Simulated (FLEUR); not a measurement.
# Magnetic state of LaCrAsO from several starts, part 3 of 3

Does LaCrAsO prefer parallel or opposed moments?

FLEUR MaX-R8.1; PBE; all-electron FLAPW, Dirac cores, scalar-relativistic bands.

So far, largest spin moment in the muffin-tin sphere (μB): step 2 (start 1: ferro ++) 2.27; step 3 (run 2 (antiferro +-)) 2.58.

## 5. Spin–orbit coupling, moments along [001]

Level of this step: PBE; all-electron FLAPW, Dirac cores, scalar-relativistic bands with spin-orbit coupling (FLEUR).

Spin–orbit coupling ties the spins to the lattice and lets orbital moments form.

A new self-consistent run of the start antiferro +-, with the moments along z.

inp.xml reads:

```
<?xml version="1.0" encoding="UTF-8" standalone="no"?>
<fleurInput fleurInputVersion="0.39">
   <comment>
      LaCrAsO
   </comment>
   <calculationSetup>
      <cutoffs Kmax="3.82" Gmax="11.5" GmaxXC="11.5" numbands="252"/>
      <scfLoop itmax="90" minDistance="0.00002" maxIterBroyd="15" imix="Anderson" alpha="0.05" precondParam="0.0" spinf="2.0" sdNocoIR="T"/>
      <coreElectrons ctail="T" frcor="F" kcrel="0" coretail_lmax="0"/>
      <xcFunctional name="pbe" relativisticCorrections="F"/>
      <magnetism jspins="2"/>
      <soc l_soc="T" theta="0.0" phi="0.0" spav="F"/>
      <expertModes spex="0" secvar="F"/>
      <geometryOptimization l_f="F" forcealpha="1.0" forcemix="BFGS" epsdisp="0.00001" epsforce="0.00001"/>
      <ldaU l_linMix="F" mixParam="0.05" spinf="1.0"/>
   </calculationSetup>
   <cell>
      <bzIntegration valenceElectrons="92.0" mode="hist" fermiSmearingEnergy="0.00367493">
         <kPointListSelection listName="default-1"/>
         <xi:include xmlns:xi="http://www.w3.org/2001/XInclude" href="kpts.xml"> </xi:include>
      </bzIntegration>
      <xi:include xmlns:xi="http://www.w3.org/2001/XInclude" href="sym.xml"> </xi:include>
      <bulkLattice scale="1.0">
         <bravaisMatrix>
            <row-1>    7.6367612147335198     0.0000000000000000     0.0000000000000000</row-1>
            <row-2>    0.0000000000000000     7.6367612147335198     0.0000000000000000</row-2>
            <row-3>    0.0000000000000000     0.0000000000000000    16.9816458734929796</row-3>
         </bravaisMatrix>
      </bulkLattice>
   </cell>
   <atomSpecies>
      <species name="Lanthanum (La)" element="La" atomicNumber="57">
         <mtSphere radius="2.78" gridPoints="919" logIncrement="0.014"/>
         <atomicCutoffs lmax="10" lnonsphr="8"/>
         <electronConfig flipSpins="F">
            <coreConfig>(1s1/2) (2s1/2) (2p1/2) (2p3/2) (3s1/2) (3p1/2) (3p3/2) (4s1/2) (3d3/2) (3d5/2) (4p1/2) (4p3/2) (4d3/2) (4d5/2)</coreConfig>
            <valenceConfig>(5s1/2) (5p1/2) (5p3/2) (6s1/2) (5d3/2) (5d5/2)</valenceConfig>
            <stateOccupation state="(5d3/2)" spinUp="0.200000" spinDown="0.200000"/>
            <stateOccupation state="(5d5/2)" spinUp="0.300000" spinDown="0.300000"/>
         </electronConfig>
         <energyParameters s="6" p="6" d="5" f="4"/>
         <lo type="SCLO" l="0" n="5" eDeriv="0"/>
         <lo type="SCLO" l="1" n="5" eDeriv="0"/>
      </species>
      <species name="Chromium (2.501" element="Cr" atomicNumber="24">
         <mtSphere radius="2.3" gridPoints="761" logIncrement="0.016"/>
         <atomicCutoffs lmax="8" lnonsphr="6"/>
         <electronConfig flipSpins="F">
            <coreConfig>(1s1/2) (2s1/2) (2p1/2) (2p3/2)</coreConfig>
            <valenceConfig>(3s1/2) (3p1/2) (3p3/2) (4s1/2) (3d3/2) (3d5/2)</valenceConfig>
            <stateOccupation state="(4s1/2)" spinUp="0.5" spinDown="0.5"/>
            <stateOccupation state="(3d3/2)" spinUp="1.0" spinDown="1.0"/>
            <stateOccupation state="(3d5/2)" spinUp="2.7505" spinDown="0.2495"/>
         </electronConfig>
         <energyParameters s="4" p="4" d="3" f="4"/>
         <lo type="SCLO" l="0" n="3" eDeriv="0"/>
         <lo type="SCLO" l="1" n="3" eDeriv="0"/>
      </species>
      <species name="Chromium (-2.501" element="Cr" atomicNumber="24">
         <mtSphere radius="2.3" gridPoints="761" logIncrement="0.016"/>
         <atomicCutoffs lmax="8" lnonsphr="6"/>
         <electronConfig flipSpins="F">
            <coreConfig>(1s1/2) (2s1/2) (2p1/2) (2p3/2)</coreConfig>
            <valenceConfig>(3s1/2) (3p1/2) (3p3/2) (4s1/2) (3d3/2) (3d5/2)</valenceConfig>
            <stateOccupation state="(4s1/2)" spinUp="0.5" spinDown="0.5"/>
            <stateOccupation state="(3d3/2)" spinUp="1.0" spinDown="1.0"/>
            <stateOccupation state="(3d5/2)" spinUp="0.2495" spinDown="2.7505"/>
         </electronConfig>
         <energyParameters s="4" p="4" d="3" f="4"/>
         <lo type="SCLO" l="0" n="3" eDeriv="0"/>
         <lo type="SCLO" l="1" n="3" eDeriv="0"/>
      </species>
      <species name="Arsenic (As)" element="As" atomicNumber="33">
         <mtSphere radius="2.3" gridPoints="761" logIncrement="0.016"/>
         <atomicCutoffs lmax="8" lnonsphr="6"/>
         <electronConfig flipSpins="F">
            <coreConfig>(1s1/2) (2s1/2) (2p1/2) (2p3/2) (3s1/2) (3p1/2) (3p3/2)</coreConfig>
            <valenceConfig>(4s1/2) (3d3/2) (3d5/2) (4p1/2) (4p3/2)</valenceConfig>
            <stateOccupation state="(4p1/2)" spinUp="0.500000" spinDown="0.500000"/>
            <stateOccupation state="(4p3/2)" spinUp="1.000000" spinDown="1.000000"/>
         </electronConfig>
         <energyParameters s="4" p="4" d="3" f="4"/>
      </species>
      <species name="Oxygen (O)" element="O" atomicNumber="8">
         <mtSphere radius="1.57" gridPoints="519" logIncrement="0.02"/>
         <atomicCutoffs lmax="6" lnonsphr="4"/>
         <electronConfig flipSpins="F">
            <coreConfig>(1s1/2)</coreConfig>
            <valenceConfig>(2s1/2) (2p1/2) (2p3/2)</valenceConfig>
            <stateOccupation state="(2p1/2)" spinUp="0.666667" spinDown="0.666667"/>
            <stateOccupation state="(2p3/2)" spinUp="1.333333" spinDown="1.333333"/>
         </electronConfig>
         <energyParameters s="2" p="2" d="3" f="4"/>
      </species>
   </atomSpecies>
   <atomGroups>
      <atomGroup species="Lanthanum (La)">
         <relPos label="                   1">1.000/2.000 .0000000000 .1365000000</relPos>
         <relPos label="                   2">.0000000000 1.000/2.000 -.1365000000</relPos>
         <force calculate="T" relaxXYZ="TTT"/>
      </atomGroup>
      <atomGroup species="Chromium (2.501">
         <relPos label="                   3">.0000000000 .0000000000 1.000/2.000</relPos>
         <force calculate="T" relaxXYZ="TTT"/>
      </atomGroup>
      <atomGroup species="Chromium (-2.501">
         <relPos label="                   4">1.000/2.000 1.000/2.000 1.000/2.000</relPos>
         <force calculate="T" relaxXYZ="TTT"/>
      </atomGroup>
      <atomGroup species="Arsenic (As)">
         <relPos label="                   5">1.000/2.000 .0000000000 -.3375000000</relPos>
         <relPos label="                   6">.0000000000 1.000/2.000 .3375000000</relPos>
         <force calculate="T" relaxXYZ="TTT"/>
      </atomGroup>
      <atomGroup species="Oxygen (O)">
         <relPos label="                   7">.0000000000 .0000000000 .0000000000</relPos>
         <force calculate="T" relaxXYZ="TTT"/>
      </atomGroup>
      <atomGroup species="Oxygen (O)">
         <relPos label="                   8">1.000/2.000 1.000/2.000 .0000000000</relPos>
         <force calculate="T" relaxXYZ="TTT"/>
      </atomGroup>
   </atomGroups>
   <output dos="F" band="F" slice="F">
      <bandDOS minEnergy="-.5*Htr" maxEnergy="0.5*Htr" sigma="0.015" storeEVData="T"/>
      <plotting iplot="0" polar="F">
         <plot TwoD="T" vec1="  1.0  0.0  0.0" vec2="  0.0  1.0  0.0" vec3="  0.0  0.0  1.0" zero="  0.0  0.0  0.0" file="plot"/>
      </plotting>
      <moessbauerParams electricFieldGradient="F" isomerShift="F" coreHyperfine="F" valenceHyperfine="F"/>
   </output>
</fleurInput>
```

crystal.txt reads:

```
LaCrAsO
&input film=F cartesian=F /
4.04120000000  0.00000000000  0.00000000000
0.00000000000  4.04120000000  0.00000000000
0.00000000000  0.00000000000  8.98630000000
1.8897261246
1.0 1.0 1.0

8
57 0.50000000000  0.00000000000  0.13650000000
57 0.00000000000  0.50000000000  0.86350000000
24 0.00000000000  0.00000000000  0.50000000000 : 2.501
24 0.50000000000  0.50000000000  0.50000000000 : -2.501
33 0.50000000000  0.00000000000  0.66250000000
33 0.00000000000  0.50000000000  0.33750000000
8 0.00000000000  0.00000000000  0.00000000000
8 0.50000000000  0.50000000000  0.00000000000

&soc 0.0000000 0.0000000 /
&kpt div1=8 div2=8 div3=4 gamma=T /
```

The run is started by

```sh
$ OMP_NUM_THREADS=1 inpgen -f crystal.txt > inpgen.log  # inp.xml is then edited as shown
$ OMP_NUM_THREADS=1 mpirun -n 4 fleur_MPI > fleur.log
```

The program printed:

```text
[banner, memory and clock lines left out]
Welcome to FLEUR        (www.flapw.de)
      MaX-Release 8.1          (www.max-centre.eu)

 ========== k-point set info ==========
 Selected k-point list: default-1
 k-point list type: mesh
 0 x 0 x 0
 Number of k points: 72

 [... set-up left out ...]
 Iteration:     1   Distance:      28.65227287 me/bohr^3
 Iteration:     2   Distance:      15.23268056 me/bohr^3
 Iteration:     3   Distance:      11.03155745 me/bohr^3
 Iteration:     4   Distance:       5.90041066 me/bohr^3
 Iteration:     5   Distance:       5.19419778 me/bohr^3
 Iteration:     6   Distance:       4.77686724 me/bohr^3
 Iteration:     7   Distance:       2.69847674 me/bohr^3
 Iteration:     8   Distance:       1.84446210 me/bohr^3
 Iteration:     9   Distance:       0.95252832 me/bohr^3
 Iteration:    10   Distance:       0.92509112 me/bohr^3
[... 13 iterations left out ...]
 Iteration:    24   Distance:       0.00214817 me/bohr^3
 Iteration:    25   Distance:       0.00361846 me/bohr^3
 Iteration:    26   Distance:       0.00042004 me/bohr^3
 Iteration:    27   Distance:       0.00040533 me/bohr^3
 Iteration:    28   Distance:       0.00010316 me/bohr^3
 Iteration:    29   Distance:       0.00013094 me/bohr^3
 Iteration:    30   Distance:       0.00012919 me/bohr^3
 Iteration:    31   Distance:       0.00010576 me/bohr^3
 Iteration:    32   Distance:       0.00003281 me/bohr^3
 Iteration:    33   Distance:       0.00001925 me/bohr^3

 ********************************************************************
 Run finished successfully
 Stop message:
   all done
 ********************************************************************

--- out.xml (last complete iteration) ---
<iteration numberForCurrentRun="   33" overallNumber="   33">
         [... left out ...]
         <bandgap value="0.0121892648" units="eV"/>
         <sumValenceSingleParticleEnergies value="-42.2391555976" units="Htr"/>
         <FermiEnergy value="0.3492068482" units="Htr"/>
         [... left out ...]
         <magneticMomentsInMTSpheres units="muBohr">
            <globalMagMoment atomType="1" vec="0.00000   0.00000   0.00000"/>
            <globalMagMoment atomType="2" vec="0.00000   0.00000   2.57626"/>
            <globalMagMoment atomType="3" vec="0.00000   0.00000  -2.57625"/>
            <globalMagMoment atomType="4" vec="0.00000   0.00000   0.00000"/>
            <globalMagMoment atomType="5" vec="0.00000   0.00000  -0.00572"/>
            <globalMagMoment atomType="6" vec="0.00000   0.00000   0.00572"/>
         </magneticMomentsInMTSpheres>
         <orbitalMomentsInMTSpheres units="muBohr">
            <globalMagMoment atomType="1" vec="0.00000   0.00000   0.00000"/>
            <globalMagMoment atomType="2" vec="0.00000   0.00000  -0.01527"/>
            <globalMagMoment atomType="3" vec="0.00000   0.00000   0.01527"/>
            <globalMagMoment atomType="4" vec="0.00000   0.00000   0.00000"/>
            <globalMagMoment atomType="5" vec="0.00000   0.00000  -0.00004"/>
            <globalMagMoment atomType="6" vec="0.00000   0.00000   0.00004"/>
         </orbitalMomentsInMTSpheres>
         [... left out ...]
         <totalEnergy value="   -23770.1469078787" units="Htr">
            <sumOfEigenvalues value="   -14371.6158690998">
               <coreElectrons value="-14329.3767135022"/>
               <valenceElectrons value="-42.2391555976"/>
            </sumOfEigenvalues>
         [... left out ...]
            <freeEnergy value="-23770.1515602014"/>
            <extrapolationTo0K value="-23770.1492340401"/>
         </totalEnergy>
         <densityConvergence units="me/bohr^3">
            <chargeDensity spin="1" distance="0.0000113644"/>
            <chargeDensity spin="2" distance="0.0000115034"/>
            <overallChargeDensity distance="0.0000192472"/>
            <spinDensity distance="0.0000123490"/>
         </densityConvergence>
      </iteration>
```

It took 52 min on 4 MPI ranks of Arm Neoverse V1, shared host; peak memory 1.9 GiB; 3.4 h of CPU time.

Spin moment in the muffin-tin sphere by atom:

| atom | spin moment in the muffin-tin sphere (μB) |
| --- | --- |
| La1 | 0.00 |
| La2 | 0.00 |
| Cr3 | 2.58 |
| Cr4 | -2.58 |
| As5 | 0.00 |
| As6 | 0.00 |
| O7 | -0.01 |
| O8 | 0.01 |

Numbers from this step:

| Item | Value |
| --- | --- |
| free energy | -646818.7752 eV |
| program's band gap on this mesh (in a metal only a level spacing) | 0.01219 eV |
| magnetization | 0 μB |
| final state | antiferromagnetic |
| orbital moment along the spin | -0.01527 μB |

Orbital moment in the sphere, along the spin axis by atom:

| atom | orbital moment in the sphere, along the spin axis (μB) |
| --- | --- |
| La1 | 0.0000 |
| La2 | 0.0000 |
| Cr3 | -0.0153 |
| Cr4 | 0.0153 |
| As5 | 0.0000 |
| As6 | 0.0000 |
| O7 | 0.0000 |
| O8 | 0.0000 |

## 6. Results

| Quantity | Value |
| --- | --- |
| lowest state found | antiferromagnetic (typed antiferro +-) |
| largest site spin moment | 2.58 μB |
| next finished state | ferromagnetic, with opposed induced moments, 140 meV a seeded atom higher |
| orbital moment on the atom of largest spin, along its spin (spin–orbit run) | -0.0153 μB |

The lowest state found is antiferromagnetic, reached from the start antiferro +-, with moments up to 2.58 μB. The next finished state costs 140 meV a seeded atom. On the atom of largest spin the orbital moment is almost quenched. This is the lowest of 2 finished starts, no proof of the ground state.

[Logs and program files are shortened in this print: banners, set-up blocks, solver, clock and traceback lines can be left out without a mark of their own.]

[Logs are printed without paths, hosts, clocks, repeated set-up lines and the standing remarks that a program may print on its own settings, such as how far it seeks lower states.]

[Hosts, paths, dates, database ids (printed as entryN), source tags and the programs' standing remarks are cut or masked in the printed files.]

[Where a cell is said to come from a database of computed structures, the database is the Materials Project.]
